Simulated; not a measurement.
# The substitutional impurity Te_F in MgF2 (P4_2/mnm) at charge +1

One charge state (+1) of a substitutional impurity in MgF2 (P4_2/mnm), run in a cell of 72 host atoms with 1 F taken out and 1 Te put in.

Calculated with an electronic-structure code; plane-wave PAW DFT, PBEsol; relaxation and single points of a defect supercell at fixed charge in a uniform background.

**1. The structure**

The cell holds 72 atoms: 24 Mg, 47 F and 1 Te. Its edges and angles: a = 9.279 Å, b = 9.279 Å, c = 9.191 Å, α = 90.0°, β = 90.0°, γ = 90.0°. It derives from MgF2 (space group P4_2/mnm). Nearest the centre at fractional (0.402, 0.598, 0.500): Te28 at 0.00 Å, Mg25 at 1.99 Å, Mg62 at 2.00 Å, Mg68 at 2.00 Å, F48 at 2.58 Å, F29 at 2.82 Å, F15 at 2.82 Å, F35 at 2.82 Å. The cell carries charge +1.

Structure file:

```xyz
72
Lattice="9.2787 0.0000 0.0000 0.0000 9.2787 0.0000 0.0000 0.0000 9.1909" Properties=species:S:1:pos:R:3 pbc="T T T"
Mg    2.3197    2.3197    1.5318
Mg    0.0000    0.0000    0.0000
F     3.2315    3.2315    0.0000
F     3.7276    0.9118    1.5318
F     1.4079    1.4079    0.0000
F     0.9118    3.7276    1.5318
Mg    2.3197    2.3197    4.5955
Mg    0.0000    0.0000    3.0636
F     3.2315    3.2315    3.0636
F     3.7276    0.9118    4.5955
F     1.4079    1.4079    3.0636
F     0.9118    3.7276    4.5955
Mg    2.3197    2.3197    7.6591
Mg    0.0000    0.0000    6.1273
F     3.2315    3.2315    6.1273
F     3.7276    0.9118    7.6591
F     1.4079    1.4079    6.1273
F     0.9118    3.7276    7.6591
Mg    2.3197    6.9591    1.5318
Mg    0.0000    4.6394    0.0000
F     3.2315    7.8709    0.0000
F     3.7276    5.5512    1.5318
F     1.4079    6.0472    0.0000
F     0.9118    8.3669    1.5318
Mg    2.3197    6.9591    4.5955
Mg    0.0000    4.6394    3.0636
F     3.2315    7.8709    3.0636
Te    3.7276    5.5512    4.5955
F     1.4079    6.0472    3.0636
F     0.9118    8.3669    4.5955
Mg    2.3197    6.9591    7.6591
Mg    0.0000    4.6394    6.1273
F     3.2315    7.8709    6.1273
F     3.7276    5.5512    7.6591
F     1.4079    6.0472    6.1273
F     0.9118    8.3669    7.6591
Mg    6.9591    2.3197    1.5318
Mg    4.6394    0.0000    0.0000
F     7.8709    3.2315    0.0000
F     8.3669    0.9118    1.5318
F     6.0472    1.4079    0.0000
F     5.5512    3.7276    1.5318
Mg    6.9591    2.3197    4.5955
Mg    4.6394    0.0000    3.0636
F     7.8709    3.2315    3.0636
F     8.3669    0.9118    4.5955
F     6.0472    1.4079    3.0636
F     5.5512    3.7276    4.5955
Mg    6.9591    2.3197    7.6591
Mg    4.6394    0.0000    6.1273
F     7.8709    3.2315    6.1273
F     8.3669    0.9118    7.6591
F     6.0472    1.4079    6.1273
F     5.5512    3.7276    7.6591
Mg    6.9591    6.9591    1.5318
Mg    4.6394    4.6394    0.0000
F     7.8709    7.8709    0.0000
F     8.3669    5.5512    1.5318
F     6.0472    6.0472    0.0000
F     5.5512    8.3669    1.5318
Mg    6.9591    6.9591    4.5955
Mg    4.6394    4.6394    3.0636
F     7.8709    7.8709    3.0636
F     8.3669    5.5512    4.5955
F     6.0472    6.0472    3.0636
F     5.5512    8.3669    4.5955
Mg    6.9591    6.9591    7.6591
Mg    4.6394    4.6394    6.1273
F     7.8709    7.8709    6.1273
F     8.3669    5.5512    7.6591
F     6.0472    6.0472    6.1273
F     5.5512    8.3669    7.6591
```

The host's dielectric constants go in as inputs: (2.03, 2.03, 2.06) for the electrons alone, (5.73, 5.73, 4.84) with the ions, from a response run on this crystal (DFPT, PBEsol) at that run's own cell.

The cell's shortest repeat is 9.2 Å.

The total moment is held at 2 μB.

**2. Relaxing the atoms, PBEsol**

Each atom starts 0.05 Å or so off its site in a random direction: a symmetric start keeps its symmetry, and would miss off-centre moves and Jahn–Teller distortions. Forces are taken at one point at (¼, ¼, ¼). The cell holds 1 electron fewer than the neutral one, with a uniform background that keeps it neutral on the whole. The moment is locked at 2 μB to get this spin state; other moments, where tried, are runs of their own.

Input file qp1_M2.relax/input.yaml:

```yaml
crystal:
  lattice:
    - [4.63936861, 0.0, 0.0]
    - [0.0, 4.63936861, 0.0]
    - [0.0, 0.0, 3.06364118]
  atoms:
    - { symbol: Mg, position: [0.5, 0.5, 0.5] }
    - { symbol: Mg, position: [0.0, 0.0, 0.0] }
    - { symbol: F, position: [0.69653738, 0.69653738, 0.0] }
    - { symbol: F, position: [0.80346262, 0.19653738, 0.5] }
    - { symbol: F, position: [0.30346262, 0.30346262, 0.0] }
    - { symbol: F, position: [0.19653738, 0.80346262, 0.5] }
  supercell: [2, 2, 3]
  defects: [{ substitution: { at: 27, symbol: Te } }]
total_charge: 1
basis:
  ecutwfc: 420
  xc_grid: 2
hamiltonian:
  xc: pbesol
  pseudopotentials: { kind: paw, paw: { folder: soft_1 }, xc_functional: pbe }
kpoints:
  mp_grid: { grid: [1, 1, 1], shift: [0.25, 0.25, 0.25] }
magnetization:
  spin_polarized: true
  initial_magnetization: 2
  spin_locking: { lock_magnetization: hard }
scf:
  occupations: { method: fixed }
  max_iter: 60
output:
  forces: true
  charged_corrections: { epsilon: [2.03, 2.03, 2.06], static_epsilon: [5.73, 5.73, 4.84] }
relax:
  f_tol: 0.02
  max_steps: 80
  random_displacement: { amplitude: 0.05, seed: 8520 }
checkpoint:
  write: "../qp1_M2.relax.run"
  compress: false
  write_wavefunctions: true
  write_every: 100000
```

Command:

```
$ dft run input.yaml --threads 4 --pin off --max-ram 15073MiB --backend cpu --events-out ev --progress --plain --runs-dir out
```

Numbers of over 12 decimals in the logs are rounded to 6 here.

Log:

```text
[... repeated set-up lines and file paths are left out, and long positions are rounded to six places ...]
Engine: dft, aarch64-unknown-linux-gnu
Pseudopotentials: kind: paw
Pseudopotential: Mg, paw, valence charge 10, recommended cutoff 420 eV (normal), soft_1/Mg.paw
Pseudopotential: F, paw, valence charge 7, recommended cutoff 420 eV (normal), soft_1/F.paw
Pseudopotential: Te, paw, valence charge 16, recommended cutoff 420 eV (normal), soft_1/Te.paw
Functional definition: PBEsol
  exchange = pbesol_x
  correlation = pbesol_c
Crystal: 72 atoms, lattice volume = 791.292 Å³
Basis set: ecut = 420 eV, 15483 PW (Γ), exchange–correlation on 128×128×128 points (8 copies of the dense FFT grid, shifted against one another)
Bands: 365, of which v1, the nominal top of the filled ones, is band 292 counted from 1 (291 counted from 0)
Symmetry: 1 space group operations
k-points: 1
Non-local potential: Mg, projectors of the file, l = 0: 3, l = 1: 2, l = 2: 1
Non-local potential: F, projectors of the file, l = 0: 2, l = 1: 2, l = 2: 1
Non-local potential: Te, projectors of the file, l = 0: 2, l = 1: 2, l = 2: 2, l = 3: 1
PAW form: soft (Blöchl's): semilocal exchange-correlation on the pseudo side does not see the compensation charge
PAW frozen core: Mg, regenerated for the run's functional, and the local potential with it (the file was generated under x = pbe(κ = 0.804, μ = 0.219515), c = pbe(β = 0.066725))
PAW frozen core: F, regenerated for the run's functional, and the local potential with it (the file was generated under x = pbe(κ = 0.804, μ = 0.219515), c = pbe(β = 0.066725))
PAW frozen core: Te, regenerated for the run's functional, and the local potential with it (the file was generated under x = pbe(κ = 0.804, μ = 0.219515), c = pbe(β = 0.066725))
PAW one-centre angular grid: Mg, 110 points (default); XC on 64 Gauss nodes
PAW one-centre angular grid: F, 110 points (default); XC on 64 Gauss nodes
PAW one-centre angular grid: Te, 590 points (default); XC on 64 Gauss nodes
Initial density: superposition of atomic densities (chi_scale 0.1, normalization cell, long waves 18 % of neutral atoms scaled as one to the charged cell's electrons (reshape's long-wave potential 1.18 eV rms, cloud 1.98 Å wide))
Starting moments: Σ|m| = 2 μB on 72 of 72 sites
Initial wavefunctions: pseudopotential atomic-orbital guess
Functional: x = pbesol(κ = 0.804, μ = 0.123457), c = pbesol(β = 0.046)
SCF iter   1: F=—  HF=-90567.387935 eV  |F-HF|=—  |Δ(HF+E_count)|=         —  Δρ=7.21e-2 (↑6.20e-2 ↓7.21e-2)  dr2=1.48e2  dr2_m=1.41e0  M=2.000 μB ∫|m|=2.120 μB  β_m=0.30  ethr=3.10e-3  ⟨swp⟩=8.0  Hψ=2522  notcnv=0  defer=136
preconditioner: auto → Resta (q_TF=auto, 2.594 Å⁻¹)  ε∞=3.1  [insulator: Δε(μ)=0.144 eV  Ē_g=17.685 eV  n_scr=250 (ndim 8)  ℏωp=25.8 eV  f_vac=0.005  ε∞_Penn≈3.1]
spin=Collinear: Resta preconditioning applied to the charge; magnetization (m = ρ↑ − ρ↓) channel mixes plain (no charge-response kernel on spin).
SCF iter   2: F=—  HF=-90535.725229 eV  |F-HF|=—  |Δ(HF+E_count)|=    3.17e1  Δρ=4.50e-2 (↑3.53e-2 ↓4.50e-2)  dr2=6.21e1  dr2_m=8.95e-1  M=2.000 μB ∫|m|=2.113 μB  β_m=0.46  ethr=3.10e-3  ⟨swp⟩=3.5  Hψ=1347  notcnv=0  defer=139
SCF iter   3: F=—  HF=-90524.461982 eV  |F-HF|=—  |Δ(HF+E_count)|=    1.13e1  Δρ=3.13e-2 (↑2.00e-2 ↓3.13e-2)  dr2=1.44e1  dr2_m=8.01e-1  M=2.000 μB ∫|m|=2.263 μB  β_m=0.44  ethr=3.10e-3  ⟨swp⟩=3.5  Hψ=1336  notcnv=0  defer=141
SCF iter   4: F=—  HF=-90521.795997 eV  |F-HF|=—  |Δ(HF+E_count)|=    2.67e0  Δρ=1.56e-2 (↑8.75e-3 ↓1.56e-2)  dr2=3.99e0  dr2_m=3.81e-1  M=2.000 μB ∫|m|=2.216 μB  β_m=0.67  ethr=2.47e-3  ⟨swp⟩=2.0  Hψ=1170  notcnv=0  defer=140
SCF iter   5: F=—  HF=-90521.099505 eV  |F-HF|=—  |Δ(HF+E_count)|=   6.96e-1  Δρ=1.07e-2 (↑2.42e-3 ↓1.07e-2)  dr2=1.26e0  dr2_m=1.90e-1  M=2.000 μB ∫|m|=2.122 μB  β_m=0.70  ethr=6.83e-4  ⟨swp⟩=2.5  Hψ=1130  notcnv=0  defer=142
SCF iter   6: F=—  HF=-90521.099497 eV  |F-HF|=—  |Δ(HF+E_count)|=   7.41e-6  Δρ=6.84e-3 (↑2.16e-3 ↓6.84e-3)  dr2=5.32e-1  dr2_m=6.20e-2  M=2.000 μB ∫|m|=2.092 μB  β_m=0.59  ethr=2.16e-4  ⟨swp⟩=3.0  Hψ=1085  notcnv=0  defer=142
SCF iter   7: F=—  HF=-90521.031140 eV  |F-HF|=—  |Δ(HF+E_count)|=   6.84e-2  Δρ=4.59e-3 (↑8.22e-4 ↓4.59e-3)  dr2=2.04e-1  dr2_m=3.76e-2  M=2.000 μB ∫|m|=2.078 μB  β_m=0.60  ethr=9.10e-5  ⟨swp⟩=2.5  Hψ=1076  notcnv=0  defer=142
SCF iter   8: F=—  HF=-90521.025781 eV  |F-HF|=—  |Δ(HF+E_count)|=   5.36e-3  Δρ=3.92e-3 (↑4.88e-4 ↓3.92e-3)  dr2=1.41e-1  dr2_m=2.70e-2  M=2.000 μB ∫|m|=2.075 μB  β_m=0.61  ethr=3.49e-5  ⟨swp⟩=2.0  Hψ=837  notcnv=0  defer=142
SCF iter   9: F=—  HF=-90521.022577 eV  |F-HF|=—  |Δ(HF+E_count)|=   3.20e-3  Δρ=3.03e-3 (↑3.70e-4 ↓3.03e-3)  dr2=8.48e-2  dr2_m=1.61e-2  M=2.000 μB ∫|m|=2.075 μB  β_m=0.55  ethr=2.41e-5  ⟨swp⟩=2.5  Hψ=890  notcnv=0  defer=142
SCF iter  10: F=—  HF=-90521.024028 eV  |F-HF|=—  |Δ(HF+E_count)|=   1.45e-3  Δρ=9.22e-3 (↑1.62e-4 ↓9.22e-3)  dr2=7.58e-1  dr2_m=1.51e-1  M=2.000 μB ∫|m|=2.075 μB  β_m=0.61  ethr=1.45e-5  ⟨swp⟩=3.0  Hψ=1210  notcnv=0  defer=142  recentre
SCF iter  11: F=—  HF=-90521.020789 eV  |F-HF|=—  |Δ(HF+E_count)|=   3.24e-3  Δρ=2.11e-3 (↑1.03e-4 ↓2.11e-3)  dr2=3.92e-2  dr2_m=8.37e-3  M=2.000 μB ∫|m|=2.075 μB  β_m=0.54  ethr=1.45e-5  ⟨swp⟩=2.0  Hψ=1032  notcnv=0  defer=142
SCF iter  12: F=—  HF=-90521.021376 eV  |F-HF|=—  |Δ(HF+E_count)|=   5.87e-4  Δρ=2.16e-3 (↑3.89e-5 ↓2.16e-3)  dr2=4.14e-2  dr2_m=8.53e-3  M=2.000 μB ∫|m|=2.075 μB  β_m=0.69  ethr=6.72e-6  ⟨swp⟩=1.0  Hψ=594  notcnv=0  defer=142
SCF iter  13: F=—  HF=-90521.020730 eV  |F-HF|=—  |Δ(HF+E_count)|=   6.46e-4  Δρ=1.72e-3 (↑2.88e-5 ↓1.72e-3)  dr2=2.66e-2  dr2_m=5.45e-3  M=2.000 μB ∫|m|=2.076 μB  β_m=0.49  ethr=6.72e-6  ⟨swp⟩=2.0  Hψ=742  notcnv=0  defer=142
SCF iter  14: F=—  HF=-90521.020609 eV  |F-HF|=—  |Δ(HF+E_count)|=   1.20e-4  Δρ=1.63e-3 (↑1.48e-5 ↓1.63e-3)  dr2=2.39e-2  dr2_m=4.85e-3  M=2.000 μB ∫|m|=2.076 μB  β_m=0.26  ethr=4.55e-6  ⟨swp⟩=1.5  Hψ=595  notcnv=0  defer=142
SCF iter  15: F=—  HF=-90521.020107 eV  |F-HF|=—  |Δ(HF+E_count)|=   5.02e-4  Δρ=1.39e-3 (↑2.43e-5 ↓1.39e-3)  dr2=1.70e-2  dr2_m=3.55e-3  M=2.000 μB ∫|m|=2.076 μB  β_m=0.15  ethr=4.10e-6  ⟨swp⟩=2.0  Hψ=743  notcnv=0  defer=142
SCF iter  16: F=—  HF=-90521.019796 eV  |F-HF|=—  |Δ(HF+E_count)|=   3.11e-4  Δρ=1.29e-3 (↑3.13e-5 ↓1.29e-3)  dr2=1.46e-2  dr2_m=3.07e-3  M=2.000 μB ∫|m|=2.074 μB  β_m=0.18  ethr=2.91e-6  ⟨swp⟩=2.5  Hψ=744  notcnv=0  defer=142
[...]
relax step  14: F+E_penalty+E_count = -90531.47065043 eV  Δ(F+E_penalty+E_count) = -1.669e-2 eV  max|allowed force component| = 2.170e-1 eV/Å  Δτ_max = 0.0254 Å  (5 SCF iters, dr2 threshold 1.63e-5 eV, accepted)
relax step  15: F+E_penalty+E_count = -90531.51417309 eV  Δ(F+E_penalty+E_count) = -4.352e-2 eV  max|allowed force component| = 7.412e-2 eV/Å  Δτ_max = 0.1307 Å  (6 SCF iters, dr2 threshold 1.08e-5 eV, accepted)
relax step  16: F+E_penalty+E_count = -90531.52620415 eV  Δ(F+E_penalty+E_count) = -1.203e-2 eV  max|allowed force component| = 1.043e-1 eV/Å  Δτ_max = 0.1154 Å  (8 SCF iters, dr2 threshold 6.41e-7 eV, accepted)
relax step  17: F+E_penalty+E_count = -90531.53016746 eV  Δ(F+E_penalty+E_count) = -3.963e-3 eV  max|allowed force component| = 6.755e-2 eV/Å  Δτ_max = 0.0621 Å  (7 SCF iters, dr2 threshold 1.27e-6 eV, accepted)
relax step  18: F+E_penalty+E_count = -90531.53277763 eV  Δ(F+E_penalty+E_count) = -2.610e-3 eV  max|allowed force component| = 3.617e-2 eV/Å  Δτ_max = 0.0219 Å  (5 SCF iters, dr2 threshold 1.91e-6 eV, accepted)
SCF iter   1: F=—  HF=-90531.531956 eV  |F-HF|=—  |Δ(HF+E_count)|=         —  Δρ=3.75e-4 (↑3.42e-4 ↓3.75e-4)  dr2=2.66e-3  dr2_m=3.94e-5  M=2.000 μB ∫|m|=2.065 μB  β_m=0.30  ethr=1.56e-6  ⟨swp⟩=5.5  Hψ=1553  notcnv=0  defer=142
SCF iter   2: F=—  HF=-90531.531536 eV  |F-HF|=—  |Δ(HF+E_count)|=   4.20e-4  Δρ=2.55e-4 (↑2.32e-4 ↓2.55e-4)  dr2=1.11e-3  dr2_m=1.92e-5  M=2.000 μB ∫|m|=2.065 μB  β_m=0.56  ethr=4.55e-7  ⟨swp⟩=2.0  Hψ=1320  notcnv=0  defer=142
SCF iter   3: F=—  HF=-90531.531308 eV  |F-HF|=—  |Δ(HF+E_count)|=   2.27e-4  Δρ=4.34e-5 (↑4.10e-5 ↓4.34e-5)  dr2=3.16e-5  dr2_m=5.54e-7  M=2.000 μB ∫|m|=2.065 μB  β_m=0.71  ethr=1.90e-7  ⟨swp⟩=2.0  Hψ=1182  notcnv=0  defer=140
SCF iter   4: F=—  HF=-90531.533118 eV  |F-HF|=—  |Δ(HF+E_count)|=   1.81e-3  Δρ=1.89e-5 (↑1.80e-5 ↓1.89e-5)  dr2=5.68e-6  dr2_m=2.04e-8  M=2.000 μB ∫|m|=2.065 μB  β_m=0.62  ethr=5.41e-9  ⟨swp⟩=2.0  Hψ=1178  notcnv=0  defer=136
SCF iter   5: F=—  HF=-90531.533117 eV  |F-HF|=—  |Δ(HF+E_count)|=   1.22e-6  Δρ=3.94e-6 (↑3.73e-6 ↓3.94e-6)  dr2=2.36e-7  dr2_m=4.26e-9  M=2.000 μB ∫|m|=2.065 μB  β_m=0.79  ethr=9.73e-10  ⟨swp⟩=2.0  Hψ=1130  notcnv=0  defer=136
SCF iter   6: F=-90531.533117 eV  HF=-90531.533117 eV  |F-HF|=2.05e-8  |Δ(HF+E_count)|=   9.57e-8  Δρ=1.54e-6 (↑1.34e-6 ↓1.54e-6)  dr2=4.03e-8  dr2_m=3.71e-10  M=2.000 μB ∫|m|=2.065 μB  ethr=1.71e-11  ⟨swp⟩=4.0  Hψ=2298  notcnv=0
SCF 19 converged in 6 iterations: F = -90531.533117 eV  dr2 = 4.03e-8
relax step  19: F+E_penalty+E_count = -90531.53311690 eV  Δ(F+E_penalty+E_count) = -3.393e-4 eV  max|allowed force component| = 4.757e-3 eV/Å  Δτ_max = 0.0106 Å  (6 SCF iters, accepted)
NSCF: frozen V_eff on 1 k-points
the band table was solved once a step of the walk had ended and its energy, with any forces and stress, was formed, with the checks that follow a solve (3053 applications of the Hamiltonian). They found nothing against the state; [...]
SCF converged after 6 iterations
Stability checked in part: among states of this total moment the steps that led to this state did not find it unstable. No probe was made; neither looks for a lower state of another moment (fixed_total_moment; see scf.lower_state_search)
Magnetization: 2.0000 μB (293.0000 up, 291.0000 down)
Absolute magnetization: 2.0619 μB (∫|ρ↑−ρ↓|, with the PAW one-centre terms)
Spin contamination: 0.0032 ħ² per cell (⟨S²⟩ above its minimum at these occupations)
Per-site moments (μB) at R_I (Å): [(4.330867918356261e-5, 0.814806), (8.794797067393937e-6, 0.816758), (0.000269056, 0.817976), [... 69 left out ...]
Free energy (F): -90531.533117 eV
Harris-Foulkes:  -90531.533117 eV  (|F-HF|=2.05e-8)
Internal energy: -90531.533117 eV  (E = F + TS)
E sigma→0 (E₀):  -90531.533117 eV
Fermi energy:    5.699023 (↑ 5.699023, ↓ 5.472654) eV
--- Per-component energies (eV) ---
  E_band       = -9907.837492
  E_kinetic    = 11227.184670
  E_local      = -66667.315028  (includes V_loc(G=0)·N_el)
  E_nonlocal   = 8867.808705
  E_hartree    = 23528.984704
  E_xc         = -4350.777696
  E_vxc        = -5564.879404  (∫ρ·V_xc dr)
  E_paw        = -20866.424881  (= ΣΔE_a)
  E_vpaw       = -4828.633053  (= ΣTr[D̂ρ^β])
  E_aug_tail   = 0.027832  (compensation charges beyond the density's cutoff)
  E_ewald      = -42274.803734
  E_core_change = 3.782312  (= ΣΔE_core)
  E_smearing   = -0.000000  (= −TS)
  E_closure    = -0.000000  (closes the sum)
  E_deformation_potential = 13.296008  (in the stress; not in F)
  Σ components = -90531.533117   (vs F -90531.533117, Δ=0.00e0)
--- Forces (eV/Å), atoms counted from 1 ---
  atom   1  Mg    -0.00067021     0.00035108     0.00049071
  atom   2  Mg     0.00033728     0.00000991    -0.00002422
  [... 12 atoms left out ...]
  atom  15  F      0.00028532    -0.00003593     0.00074174
  [... 9 atoms left out ...]
  atom  25  Mg    -0.00206683    -0.00293150     0.00009889
  [... 2 atoms left out ...]
  atom  28  Te     0.00096893     0.00475650     0.00034604
  atom  29  F     -0.00175810     0.00115857     0.00050043
  [... 3 atoms left out ...]
  atom  33  F     -0.00010036    -0.00209546    -0.00007929
  [... 1 atom left out ...]
  atom  35  F     -0.00157979     0.00114037    -0.00066640
  [... 12 atoms left out ...]
  atom  48  F      0.00213833     0.00053445    -0.00003413
  [... 13 atoms left out ...]
  atom  62  Mg     0.00163888    -0.00069821    -0.00269085
  [... 5 atoms left out ...]
  atom  68  Mg     0.00156282    -0.00058448     0.00254040
  [... 2 atoms left out ...]
  atom  71  F      0.00063406    -0.00004477    -0.00067481
  [... 1 atom left out ...]
  max |Σ_I F_I| component: 9.66e-5 eV/Å
--- Charged-cell corrections in eV (Makov–Payne, q = +1.000 e, ε = [5.730, 5.730, 4.840]) ---
  F (periodic)     = -90531.533117  (uncorrected; the corrections below are reported, never added to it)
  E_corr1          = +0.406973  (monopole, q²α_M/2ε̄L, of the cell on which ε is isotropic)
  F Makov-Payne    = -90531.126144  (F + E_corr1; no measured alignment; for a localised charge, not one spread in a band: unchecked)
  no potential alignment in this run, which stands beside a crystal: run the host's input off dft write-host-input, and read the two finished runs by dft place-levels (neither reads a slab, a wire or a sheet, whose cell leaves a vacuum)
--- Band table (eV) ---
  k-point 0 ↑: bands = ["-68.4645", "-68.1666", "-67.9753", "-67.9745", [... 357 left out ...] "18.2139", "18.2425", "18.2867", "18.3170"]
  k-point 0 ↓: bands = ["-68.4657", "-68.1666", "-67.9703", "-67.9696", [... 357 left out ...] "18.2386", "18.2604", "18.3145", "18.3435"]
--- Relaxed structure (19 steps of the walk, 19 accepted, 0 SCFs on fresh bases) ---
  F+E_penalty+E_count = -90531.53311690 eV   max|allowed force component| = 4.757e-3 eV/Å
  atoms:
    - { symbol: Mg, position: [0.251277, 0.240897, 0.165044] }
    - { symbol: Mg, position: [-0.000617, -0.005542, 6.635317548265286e-5] }
    [... 12 atoms left out ...]
    - { symbol: F, position: [0.351367, 0.339514, 0.670320] }
    [... 9 atoms left out ...]
    - { symbol: Mg, position: [0.264972, 0.937171, 0.500085] }
    [... 2 atoms left out ...]
    - { symbol: Te, position: [0.329367, 0.642989, 0.500040] }
    - { symbol: F, position: [0.142290, 0.642790, 0.305587] }
    [... 3 atoms left out ...]
    - { symbol: F, position: [0.343690, 0.886889, 0.690679] }
    [... 1 atom left out ...]
    - { symbol: F, position: [0.142253, 0.642758, 0.694600] }
    [... 12 atoms left out ...]
    - { symbol: F, position: [0.596036, 0.394055, 0.500073] }
    [... 13 atoms left out ...]
    - { symbol: Mg, position: [0.514000, 0.480547, 0.321510] }
    [... 5 atoms left out ...]
    - { symbol: Mg, position: [0.513998, 0.480534, 0.678637] }
    [... 2 atoms left out ...]
    - { symbol: F, position: [0.652138, 0.641852, 0.666274] }
    [... 1 atom left out ...]
```

Wall time 9 min (4 threads of Arm Neoverse V1, shared host); peak memory 3.1 GiB; 35 min of CPU time.

The steps of the relaxation:

| step | energy less that of the first step (eV) | largest force component (eV/Å) |
| --- | --- | --- |
| 1 | 0.0000 | 11.2085 |
| 2 | -5.2996 | 5.5281 |
| 3 | -8.5095 | 2.4266 |
| 4 | -9.5824 | 0.3132 |
| 5 | -9.6035 | 0.2665 |
| 6 | -9.6297 | 0.1469 |
| 7 | -9.6453 | 0.1980 |
| 8 | -9.6553 | 0.1691 |
| 9 | -9.6986 | 0.4629 |
| 10 | -9.8106 | 0.6647 |
| 11 | -10.0217 | 0.7236 |
| 12 | -10.2352 | 0.5580 |
| 13 | -10.4324 | 0.2667 |
| 14 | -10.4491 | 0.2170 |
| 15 | -10.4926 | 0.0741 |
| 16 | -10.5046 | 0.1043 |
| 17 | -10.5086 | 0.0676 |
| 18 | -10.5112 | 0.0362 |
| 19 | -10.5115 | 0.0048 |

The atoms that moved most (Å, from the sites as typed, ahead of the random displacement, the mean shift of all atoms taken out):

| atom | dx | dy | dz | length |
| --- | --- | --- | --- | --- |
| Mg25 | 0.136 | 1.735 | 0.000 | 1.740 |
| Te28 | -0.675 | 0.413 | 0.000 | 0.791 |
| F27 | -0.046 | 0.357 | -0.220 | 0.422 |
| F33 | -0.046 | 0.357 | 0.220 | 0.422 |
| F17 | 0.125 | -0.227 | -0.137 | 0.293 |
| F11 | 0.125 | -0.226 | 0.137 | 0.293 |
| F35 | -0.091 | -0.085 | 0.256 | 0.285 |
| F29 | -0.091 | -0.084 | -0.256 | 0.284 |

The largest force component ends at 0.0048 eV/Å, within the tolerance of 0.02 eV/Å. The energy fell by 10.51 eV, counted from the randomly displaced start.

Neighbours of Te28 at the end:

| atom | distance (Å) |
| --- | --- |
| F29 | 2.491 |
| F35 | 2.492 |
| Mg25 | 2.794 |
| Mg62 | 2.811 |
| Mg68 | 2.811 |
| F27 | 2.865 |
| F33 | 2.865 |
| F22 | 3.147 |
| F34 | 3.147 |
| F12 | 3.152 |

[end of part 1 of 2]

[Logs are printed without paths, hosts, clocks, repeated set-up lines and the standing remarks that a program may print on its own settings, such as how far it seeks lower states.]

[Hosts, paths, dates, database ids (printed as entryN), source tags and the programs' standing remarks are cut or masked in the printed files.]

[A defect's name tells the site on which it was built; relaxed atoms can leave that site.]

[For some hosts the program warned that the k-mesh of the response run may be too coarse for force constants and the static dielectric constant; such warnings are not shown here.]
